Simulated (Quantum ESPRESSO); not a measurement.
# The (100) face of fcc Al (8-atom slab): surface electronic structure, part 3 of 5

Aim: the bands that angle-resolved photoemission would see on the (100) face of fcc Al (8-atom slab), and the vacuum level.

What experiments report for this system:
- Work function, clean Al(100): 4.41 eV (quoted literature experimental value). Quoted in “Microstructure, Corrosion and Mechanical Properties of TiC Particles/Al-5Mg Composite Fillers for Tungsten Arc Welding of 5083 Aluminum Alloy”, 2019, pmc:6766326.
- Band energy, surface-state band bottom at Gamma-bar, energy below Fermi level: 2.76 eV (angle-resolved UPS (He I); sputtered and annealed clean single-crystal surface; Band bottom from a parabolic fit to the photoemission dispersion; Table II credits the experimental values to ref. 10). Quoted in “Theoretical analysis of the electronic structure of the stable and metastable c(2x2) phases of Na on Al(001): Comparison with angle-resolved ultra-violet photoemission spectra”, 1998, arxiv:cond-mat/9808012.

Quantum ESPRESSO 7.5; DFT, PBEsol, plane waves, ultrasoft GBRV pseudopotentials, scalar-relativistic.

So far, work function, upper face (eV): step 4 (planar potential and vacuum level) 4.30.

### 5. Projected DOS and spectra

projwfc.x splits the states by atom and shell, which the spectra need, since each shell has its own cross section.

projwfc.in

```
&projwfc
  prefix = 'pes'
  outdir = './tmp'
  filpdos = 'pes'
  ngauss = 0
  degauss = 0.01102
  DeltaE = 0.05
  Emin = -27.78
  Emax = 14.22
/
```

Command:

```console
$ OMP_NUM_THREADS=1 mpirun -n 4 projwfc.x -in projwfc.in > projwfc.out
```

The program printed:

```text
[banner, memory and clock lines left out]
Program PROJWFC v.7.5 starts

          URL

     ./tmp/pes.save/

     IMPORTANT: XC functional enforced from input :
     Exchange-correlation= PBESOL
                           (   1   4  10   8   0   0   0)
     Any further DFT definition will be discarded
     Please, verify this is what you really want

     negative rho (up, down):  2.158E-04 0.000E+00

     Gaussian broadening (read from input): ngauss,degauss=   0    0.011020

     Calling projwave ....
     one sub-group per band group will be used

     linear algebra parallelized on   4 procs

  Problem Sizes
  natomwfc =           32
  nx       =           16
  nbnd     =           21
  nkstot   =           55
  npwx     =         1817
  nkb      =           72

     Atomic states used for projection
     (read from pseudopotential files):

     state #   1: atom   1 (Al ), wfc  1 (l=0 m= 1)
     state #   2: atom   1 (Al ), wfc  2 (l=1 m= 1)
     state #   3: atom   1 (Al ), wfc  2 (l=1 m= 2)
     state #   4: atom   1 (Al ), wfc  2 (l=1 m= 3)
     state #   5: atom   2 (Al ), wfc  1 (l=0 m= 1)
     state #   6: atom   2 (Al ), wfc  2 (l=1 m= 1)
     state #   7: atom   2 (Al ), wfc  2 (l=1 m= 2)
     state #   8: atom   2 (Al ), wfc  2 (l=1 m= 3)
     state #   9: atom   3 (Al ), wfc  1 (l=0 m= 1)
     state #  10: atom   3 (Al ), wfc  2 (l=1 m= 1)
     state #  11: atom   3 (Al ), wfc  2 (l=1 m= 2)
     state #  12: atom   3 (Al ), wfc  2 (l=1 m= 3)
     state #  13: atom   4 (Al ), wfc  1 (l=0 m= 1)
     state #  14: atom   4 (Al ), wfc  2 (l=1 m= 1)
     state #  15: atom   4 (Al ), wfc  2 (l=1 m= 2)
     state #  16: atom   4 (Al ), wfc  2 (l=1 m= 3)
[...]
state #  25: atom   7 (Al ), wfc  1 (l=0 m= 1)
     state #  26: atom   7 (Al ), wfc  2 (l=1 m= 1)
     state #  27: atom   7 (Al ), wfc  2 (l=1 m= 2)
     state #  28: atom   7 (Al ), wfc  2 (l=1 m= 3)
     state #  29: atom   8 (Al ), wfc  1 (l=0 m= 1)
     state #  30: atom   8 (Al ), wfc  2 (l=1 m= 1)
     state #  31: atom   8 (Al ), wfc  2 (l=1 m= 2)
     state #  32: atom   8 (Al ), wfc  2 (l=1 m= 3)

 k =   0.0000000000  0.0000000000  0.0000000000
==== e(   1) =    -8.84835 eV ====
     psi = 0.202*[#  13]+0.202*[#  17]+0.154*[#   9]+0.154*[#  21]+0.078*[#   5]
          +0.078*[#  25]+0.022*[#   1]+0.022*[#  29]+0.017*[#   6]+0.017*[#  26]
          +0.013*[#   2]+0.013*[#  30]+0.009*[#  10]+0.009*[#  22]
    |psi|^2 = 0.994
==== e(   2) =    -8.44044 eV ====
     psi = 0.149*[#   5]+0.149*[#  25]+0.131*[#   9]+0.131*[#  21]+0.084*[#  14]
          +0.084*[#  18]+0.059*[#   1]+0.059*[#  29]+0.028*[#   2]+0.028*[#  30]
          +0.023*[#  13]+0.023*[#  17]+0.017*[#  10]+0.017*[#  22]+0.005*[#   6]
          +0.005*[#  26]
    |psi|^2 = 0.994
==== e(   3) =    -7.75114 eV ====
     psi = 0.134*[#  10]+0.134*[#  22]+0.117*[#   5]+0.117*[#  25]+0.091*[#   1]
          +0.091*[#  29]+0.071*[#  13]+0.071*[#  17]+0.036*[#  14]+0.036*[#  18]
          +0.025*[#   2]+0.025*[#  30]+0.021*[#   6]+0.021*[#  26]+0.003*[#   9]
          +0.003*[#  21]
    |psi|^2 = 0.994
==== e(   4) =    -6.89962 eV ====
     psi = 0.119*[#   6]+0.119*[#  26]+0.108*[#   1]+0.108*[#  29]+0.072*[#  14]
          +0.072*[#  18]+0.067*[#  10]+0.067*[#  22]+0.043*[#   9]+0.043*[#  21]
          +0.040*[#   5]+0.040*[#  25]+0.038*[#  13]+0.038*[#  17]+0.009*[#   2]
          +0.009*[#  30]
    |psi|^2 = 0.994
==== e(   5) =    -5.74432 eV ====
     psi = 0.180*[#   6]+0.180*[#  26]+0.116*[#   1]+0.116*[#  29]+0.100*[#  14]
          +0.100*[#  18]+0.056*[#   9]+0.056*[#  21]+0.028*[#  13]+0.028*[#  17]
          +0.017*[#  10]+0.017*[#  22]
    |psi|^2 = 0.995
==== e(   6) =    -4.44302 eV ====
     psi = 0.145*[#  10]+0.145*[#  22]+0.117*[#   1]+0.117*[#  29]+0.107*[#   6]
          +0.107*[#  26]+0.054*[#  13]+0.054*[#  17]+0.030*[#  14]+0.030*[#  18]
          +0.023*[#   5]+0.023*[#  25]+0.017*[#   2]+0.017*[#  30]+0.002*[#   9]
          +0.002*[#  21]
    |psi|^2 = 0.993
==== e(   7) =    -2.90115 eV ====
     psi = 0.153*[#  14]+0.153*[#  18]+0.104*[#   1]+0.104*[#  29]+0.067*[#   2]
          +0.067*[#  30]+0.063*[#  10]+0.063*[#  22]+0.055*[#   5]+0.055*[#  25]
          +0.039*[#   9]+0.039*[#  21]+0.008*[#   6]+0.008*[#  26]+0.005*[#  13]
          +0.005*[#  17]
    |psi|^2 = 0.986
==== e(   8) =    -1.12594 eV ====
     psi = 0.190*[#   2]+0.190*[#  30]+0.091*[#   1]+0.091*[#  29]+0.053*[#  13]
          +0.053*[#  17]+0.053*[#   9]+0.053*[#  21]+0.035*[#   6]+0.035*[#  26]
          +0.034*[#   5]+0.034*[#  25]+0.024*[#  10]+0.024*[#  22]+0.001*[#  14]
          +0.001*[#  18]
    |psi|^2 = 0.961
==== e(   9) =    -0.04824 eV ====
     psi = 0.204*[#   2]+0.204*[#  30]+0.090*[#  10]+0.090*[#  22]+0.079*[#  14]
          +0.079*[#  18]+0.070*[#   6]+0.070*[#  26]+0.045*[#   1]+0.045*[#  29]
          +0.003*[#   9]+0.003*[#  21]+0.001*[#   5]+0.001*[#  25]
    |psi|^2 = 0.984
==== e(  10) =     2.41094 eV ====
     psi = 0.143*[#   2]+0.143*[#  30]+0.112*[#  13]+0.112*[#  17]+0.071*[#   9]
          +0.071*[#  21]+0.061*[#   5]+0.061*[#  25]+0.019*[#   6]+0.019*[#  26]
          +0.017*[#  10]+0.017*[#  22]+0.002*[#  14]+0.002*[#  18]
    |psi|^2 = 0.852
==== e(  11) =     4.17722 eV ====
     psi = 0.138*[#   2]+0.138*[#  30]+0.130*[#   5]+0.130*[#  25]+0.042*[#   9]
[...]
+0.003*[#  26]
    |psi|^2 = 0.774
==== e(  12) =     5.61391 eV ====
     psi = 0.072*[#   2]+0.072*[#  30]+0.049*[#   5]+0.049*[#  25]+0.044*[#   6]
[...]
+0.008*[#  21]
    |psi|^2 = 0.522
==== e(  13) =     6.22588 eV ====
     psi = 0.018*[#   9]+0.018*[#  21]+0.009*[#   6]+0.009*[#  26]+0.004*[#  14]
[...]
+0.002*[#  13]+0.002*[#  17]+0.001*[#  10]+0.001*[#  22]
    |psi|^2 = 0.081
==== e(  14) =     7.16869 eV ====
     psi = 0.021*[#   5]+0.021*[#  25]+0.020*[#  13]+0.020*[#  17]+0.012*[#  10]
[...]
+0.003*[#   1]+0.003*[#  29]+0.003*[#   6]+0.003*[#  26]
    |psi|^2 = 0.142
==== e(  15) =     7.17251 eV ====
     psi = 0.032*[#   9]+0.032*[#  21]+0.024*[#   6]+0.024*[#  26]+0.012*[#   2]
[...]
+0.003*[#  13]+0.003*[#  17]
    |psi|^2 = 0.178
==== e(  16) =     7.56524 eV ====

    |psi|^2 = 0.000
[...]
psi = 0.115*[#  15]+0.115*[#  16]+0.115*[#  19]+0.115*[#  20]+0.087*[#  11]
[...]
+0.006*[#  32]
[...]
+0.006*[#  32]
[...]
+0.019*[#  20]
[...]
+0.019*[#  20]
[...]
k =   0.0000000000  0.0555555556  0.0000000000
[...]
+0.002*[#  32]
[...]
+0.001*[#   4]+0.001*[#  31]+0.001*[#  32]
[...]
+0.001*[#  24]
[...]
+0.001*[#  11]+0.001*[#  12]+0.001*[#  23]+0.001*[#  24]
[...]
+0.002*[#   7]+0.002*[#   8]+0.002*[#  27]+0.002*[#  28]
[...]
+0.002*[#   5]+0.002*[#  25]
[...]
+0.001*[#  17]
[...]
+0.001*[#   1]+0.001*[#  13]+0.001*[#  17]+0.001*[#  29]
[...]
+0.002*[#  14]+0.002*[#  18]+0.001*[#   6]+0.001*[#  26]
[...]
+0.004*[#  13]+0.004*[#  17]
[...]
+0.004*[#  13]+0.004*[#  17]+0.003*[#   5]+0.003*[#  25]
[...]
k =   0.0000000000  0.1111111111  0.0000000000
[...]
+0.002*[#  19]+0.002*[#  20]
[...]
+0.006*[#  20]+0.002*[#   9]+0.002*[#  21]
[...]
+0.003*[#  19]+0.003*[#  20]
[...]
+0.002*[#  15]+0.002*[#  16]+0.002*[#  19]+0.002*[#  20]
[...]
+0.001*[#   8]+0.001*[#  27]+0.001*[#  28]
[...]
+0.002*[#  12]+0.002*[#  23]+0.002*[#  24]
[...]
+0.001*[#  14]+0.001*[#  18]
[...]
+0.002*[#  21]+0.002*[#   5]+0.002*[#  25]
[...]
+0.002*[#   6]+0.002*[#  26]
[...]
+0.006*[#  17]+0.002*[#  14]+0.002*[#  18]
[...]
+0.002*[#  14]+0.002*[#  18]
[...]
+0.002*[#  23]+0.002*[#  24]
[...]
+0.001*[#  29]+0.001*[#  13]+0.001*[#  17]
[...]
+0.013*[#  13]+0.013*[#  17]+0.011*[#   5]+0.011*[#  25]
[...]
+0.002*[#   6]+0.002*[#  26]
[...]
+0.001*[#   2]+0.001*[#  30]
[...]
k =   0.0000000000  0.1666666667  0.0000000000
[...]
+0.004*[#  19]+0.004*[#  20]
[...]
+0.013*[#  20]+0.002*[#   9]+0.002*[#  21]
[...]
+0.006*[#  19]+0.006*[#  20]
[...]
+0.004*[#  15]+0.004*[#  16]+0.004*[#  19]+0.004*[#  20]
[...]
+0.002*[#  28]+0.002*[#   9]+0.002*[#  21]
[...]
+0.004*[#  12]+0.004*[#  23]+0.004*[#  24]
[...]
+0.001*[#  14]+0.001*[#  18]
[...]
+0.002*[#  25]+0.002*[#   9]+0.002*[#  21]
[...]
+0.001*[#  11]+0.001*[#  12]+0.001*[#  23]+0.001*[#  24]
[...]
+0.001*[#  23]+0.001*[#  24]+0.001*[#  26]
[...]
+0.008*[#  29]+0.005*[#  14]+0.005*[#  18]
[...]
+0.002*[#  14]+0.002*[#  18]
[...]
+0.002*[#  24]+0.001*[#  13]+0.001*[#  17]
[...]
k =   0.0000000000  0.2222222222  0.0000000000
[...]
+0.005*[#  15]+0.005*[#  16]+0.005*[#  19]+0.005*[#  20]
[...]
+0.009*[#   1]+0.009*[#  29]+0.008*[#  13]+0.008*[#  17]
[...]
k =   0.0000000000  0.2777777778  0.0000000000
[...]
k =   0.0000000000  0.3333333333  0.0000000000
[...]
+0.002*[#  18]
[...]
k =   0.0000000000  0.3888888889  0.0000000000
[...]
k =   0.0000000000  0.4444444444  0.0000000000
[...]
+0.005*[#  24]
[...]
+0.003*[#  28]
[...]
+0.002*[#  20]
[...]
+0.002*[#   5]+0.002*[#  10]+0.002*[#  22]+0.002*[#  25]
[...]
k =   0.0000000000 -0.5000000000  0.0000000000
[...]
+0.002*[#   6]+0.002*[#  26]+0.002*[#  30]
[...]
+0.002*[#   6]+0.002*[#  26]+0.002*[#  30]
[...]
+0.009*[#  19]+0.009*[#  20]+0.009*[#  10]+0.009*[#  22]
[...]
+0.009*[#  19]+0.009*[#  20]+0.009*[#  10]+0.009*[#  22]
[...]
+0.021*[#   1]+0.021*[#   3]+0.021*[#   4]+0.021*[#  29]+0.021*[#
[... cut ...]
  28]+0.013*[#  11]+0.013*[#  12]+0.013*[#  23]
[...]
+0.002*[#  32]
[...]
+0.004*[#  22]+0.003*[#  14]+0.003*[#  18]
[...]
+0.004*[#   7]+0.004*[#   8]+0.004*[#  27]+0.004*[#  28]
[...]
+0.004*[#  24]
[...]
+0.002*[#  15]+0.002*[#  16]+0.002*[#  19]+0.002*[#  20]
[...]
+0.008*[#  20]
[...]
k =   0.3333333333  0.3888888889  0.0000000000
[...]
+0.019*[#  13]+0.019*[#  17]+0.009*[#  10]+0.009*[#  22]
[...]
+0.002*[#  26]+0.002*[#  10]+0.002*[#  22]
[...]
+0.001*[#  24]
[...]
+0.002*[#  13]+0.002*[#  17]
[...]
+0.012*[#  14]+0.012*[#  18]+0.001*[#  10]+0.001*[#  22]
[...]
+0.005*[#  21]+0.003*[#   2]+0.003*[#  30]
[...]
+0.002*[#  23]+0.002*[#  24]
[...]
+0.005*[#  27]+0.005*[#  28]+0.002*[#  13]+0.002*[#  17]
[...]
+0.002*[#   5]+0.002*[#  25]
[...]
+0.006*[#  26]+0.006*[#   2]+0.006*[#  30]
[...]
k =   0.3333333333  0.4444444444  0.0000000000
[...]
+0.002*[#   6]+0.002*[#  26]
    |psi|^2 = 0.993
==== e(   3) =    -2.32459 eV ====
     psi = 0.067*[#   7]+0.067*[#   8]+0.067*[#  27]+0.067*[#  28]+0.057*[#   5]
[...]
+0.001*[#  23]+0.001*[#  24]
    |psi|^2 = 0.993
==== e(   4) =    -1.52587 eV ====
     psi = 0.074*[#  13]+0.074*[#  17]+0.068*[#  11]+0.068*[#  12]+0.068*[#  23]
[...]
+0.008*[#  30]+0.006*[#  10]+0.006*[#  22]
    |psi|^2 = 0.992
==== e(   5) =    -1.48925 eV ====
     psi = 0.079*[#  15]+0.079*[#  16]+0.079*[#  19]+0.079*[#  20]+0.072*[#   9]
[...]
+0.001*[#   2]+0.001*[#  30]
    |psi|^2 = 0.990
==== e(   6) =    -1.12373 eV ====
     psi = 0.076*[#  11]+0.076*[#  12]+0.076*[#  23]+0.076*[#  24]+0.073*[#   7]
[...]
|psi|^2 = 0.988
==== e(   7) =    -0.45352 eV ====
     psi = 0.074*[#   7]+0.074*[#   8]+0.074*[#  27]+0.074*[#  28]+0.054*[#  15]
[...]
+0.001*[#  23]+0.001*[#  24]
    |psi|^2 = 0.985
==== e(   8) =    -0.38177 eV ====
     psi = 0.065*[#   6]+0.065*[#  26]+0.064*[#   3]+0.064*[#   4]+0.064*[#  31]
[...]
+0.046*[#  11]+0.046*[#  12]+0.046*[#  23]+0.046*[#  24]+0.040*[#  14]
          +0.040*[#  18]+0.020*[#  15]+0.020*[#  16]+0.020*[#  19]+0.020*[#  20]
          +0.017*[#  13]+0.017*[#  17]+0.010*[#  10]+0.010*[#  22]+0.002*[#   7]
          +0.002*[#   8]+0.002*[#  27]+0.002*[#  28]
    |psi|^2 = 0.989
==== e(   9) =     0.36188 eV ====
     psi = 0.057*[#   3]+0.057*[#   4]+0.057*[#  31]+0.057*[#  32]+0.051*[#   1]
          +0.051*[#  29]+0.042*[#  11]+0.042*[#  12]+0.042*[#  23]+0.042*[#  24]
          +0.035*[#   9]+0.035*[#  21]+0.034*[#  15]+0.034*[#  16]+0.034*[#  19]
          +0.034*[#  20]+0.028*[#  13]+0.028*[#  17]+0.027*[#   7]+0.027*[#   8]
          +0.027*[#  27]+0.027*[#  28]+0.021*[#   5]+0.021*[#  25]+0.014*[#   6]
          +0.014*[#  26]+0.010*[#  14]+0.010*[#  18]+0.009*[#  10]+0.009*[#  22]
          +0.003*[#   2]+0.003*[#  30]
    |psi|^2 = 0.983
==== e(  10) =     0.87266 eV ====
     psi = 0.076*[#  10]+0.076*[#  22]+0.069*[#   1]+0.069*[#  29]+0.054*[#   3]
          +0.054*[#   4
```

Run time: 1.6 s. Hardware: 4 MPI ranks of Arm Neoverse V1, shared host; 6.3 s of CPU time.

This step gave:

```yaml
zero_of_energy: Fermi level
share_of_occupied_states_in_no_projected_shell: 0.0147 of the occupied states in the window
dos_at_the_fermi_level: 3.669 states/eV/cell
```

The DOS has structure finer than the step of the table below, so its rows give means over 0.5 eV, whole bins alone (the curve runs from -11.5 to 1.21 eV). Peaks (eV: height): total -7.09: 2.23, -5.19: 2.79, -4.49: 2.95, -3.19: 3.52, -1.39: 3.81, 0.41: 3.72, 1.11: 4.66; Al 3p -4.49: 1.95, -3.19: 2.37, -2.09: 2.52, -1.29: 2.6, -0.19: 2.59, 0.51: 2.45, 1.11: 2.95; Al 3s -5.19: 0.896, -4.49: 0.976, -3.19: 1.11, -2.39: 1.04, -1.39: 1.12, 0.01: 1.12, 1.11: 1.36.

The DOS by E, zero at the Fermi level; means over each step; values in states/eV/cell:

| E (eV) | total | Al 3p | Al 3s |
| --- | --- | --- | --- |
| -11.0 | 0.229 | 0.0516 | 0.176 |
| -10.5 | 0.616 | 0.237 | 0.375 |
| -10.0 | 0.844 | 0.419 | 0.421 |
| -9.5 | 1.06 | 0.590 | 0.463 |
| -9.0 | 1.32 | 0.789 | 0.527 |
| -8.5 | 1.42 | 0.886 | 0.528 |
| -8.0 | 1.58 | 1.01 | 0.561 |
| -7.5 | 1.72 | 1.12 | 0.594 |
| -7.0 | 1.81 | 1.19 | 0.615 |
| -6.5 | 2.15 | 1.41 | 0.729 |
| -6.0 | 2.07 | 1.37 | 0.685 |
| -5.5 | 2.25 | 1.50 | 0.739 |
| -5.0 | 2.30 | 1.54 | 0.742 |
| -4.5 | 2.74 | 1.82 | 0.893 |
| -4.0 | 2.49 | 1.71 | 0.755 |
| -3.5 | 2.65 | 1.73 | 0.884 |
| -3.0 | 3.05 | 2.08 | 0.920 |
| -2.5 | 3.06 | 2.05 | 0.964 |
| -2.0 | 3.16 | 2.30 | 0.802 |
| -1.5 | 3.32 | 2.30 | 0.950 |
| -1.0 | 3.19 | 2.20 | 0.891 |
| -0.5 | 3.15 | 2.24 | 0.801 |
| 0.0 | 3.54 | 2.36 | 1.02 |
| 0.5 | 3.34 | 2.21 | 0.924 |

This run's widths, added to any smearing of the DOS itself: Gaussian 0.35 eV, Lorentzian 0.1 eV plus 0.05 an eV of depth. Table of intensity by binding energy, zero at the Fermi level; values in % of the maximum within 13 eV:

| binding energy (eV) | 21.2 eV | 100 eV | 1486.7 eV | 2150 eV | 5414.7 eV |
| --- | --- | --- | --- | --- | --- |
| -1 | 2.28 | 2.19 | 2.34 | 2.34 | 2.36 |
| 0 | 51.6 | 52.8 | 52.6 | 52.7 | 52.8 |
| 1 | 90.0 | 92.8 | 91.5 | 91.6 | 91.8 |
| 2 | 91.1 | 92.4 | 88.8 | 88.0 | 86.7 |
| 3 | 91.7 | 81.5 | 92.6 | 92.9 | 93.2 |
| 4 | 77.1 | 65.4 | 79.6 | 80.2 | 80.9 |
| 5 | 73.9 | 59.7 | 75.9 | 76.5 | 77.2 |
| 6 | 65.7 | 52.0 | 68.6 | 69.5 | 70.6 |
| 7 | 55.5 | 42.7 | 59.7 | 60.7 | 62.2 |
| 8 | 47.3 | 34.6 | 52.2 | 53.5 | 55.2 |
| 9 | 38.9 | 26.0 | 44.7 | 46.2 | 48.5 |
| 10 | 27.0 | 15.6 | 33.6 | 35.5 | 38.2 |
| 11 | 10.8 | 5.40 | 14.9 | 16.1 | 17.9 |

Maxima picked by a test of local sharpness, so broad peaks and shoulders can be missing; peaks within 0.45 eV of a curve's cut are left out. Valence peaks, by row:

| photon energy (eV) | binding energy (eV) | height (% of the maximum within 13 eV) | main shell | its share (%) |
| --- | --- | --- | --- | --- |
| 21.2 | 4.464 | 81.3 | Al 3s | 82.88 |
| 21.2 | 3.164 | 92.7 | Al 3s | 81.82 |
| 21.2 | 2.364 | 97.37 | Al 3s | 79.88 |
| 21.2 | 1.364 | 100 | Al 3s | 77.83 |
| 100 | 4.464 | 67.34 | Al 3s | 50.09 |
| 100 | 2.164 | 93.89 | Al 3p | 59.13 |
| 100 | 1.314 | 100 | Al 3p | 60.73 |
| 1487 | 6.264 | 69.3 | Al 3s | 88.02 |
| 1487 | 4.464 | 83.8 | Al 3s | 87.41 |
| 1487 | 3.164 | 93.96 | Al 3s | 86.87 |
| 1487 | 2.414 | 96.7 | Al 3s | 86.07 |
| 1487 | 1.314 | 100 | Al 3s | 84.92 |
| 2150 | 6.264 | 70.3 | Al 3s | 91.75 |
| 2150 | 4.464 | 84.57 | Al 3s | 91.31 |
| 2150 | 3.164 | 94.49 | Al 3s | 90.96 |
| 2150 | 2.414 | 96.79 | Al 3s | 90.43 |
| 2150 | 1.314 | 100 | Al 3s | 89.68 |
| 5415 | 6.264 | 71.53 | Al 3s | 96.98 |
| 5415 | 4.464 | 85.37 | Al 3s | 96.81 |
| 5415 | 3.214 | 94.96 | Al 3s | 96.73 |
| 5415 | 2.414 | 96.69 | Al 3s | 96.51 |
| 5415 | 1.314 | 100 | Al 3s | 96.27 |

(Continued in part 4 of 5.)

[Logs are printed without paths, hosts, clocks, repeated set-up lines and the standing remarks that a program may print on its own settings, such as how far it seeks lower states.]

[Hosts, paths, dates, database ids (printed as entryN), source tags and the programs' standing remarks are cut or masked in the printed files.]

[Maps of the electrostatic potential energy from the unnamed code leave out the sawtooth potential of an applied field or a dipole correction, so their vacuum need not be flat; work functions include it.]
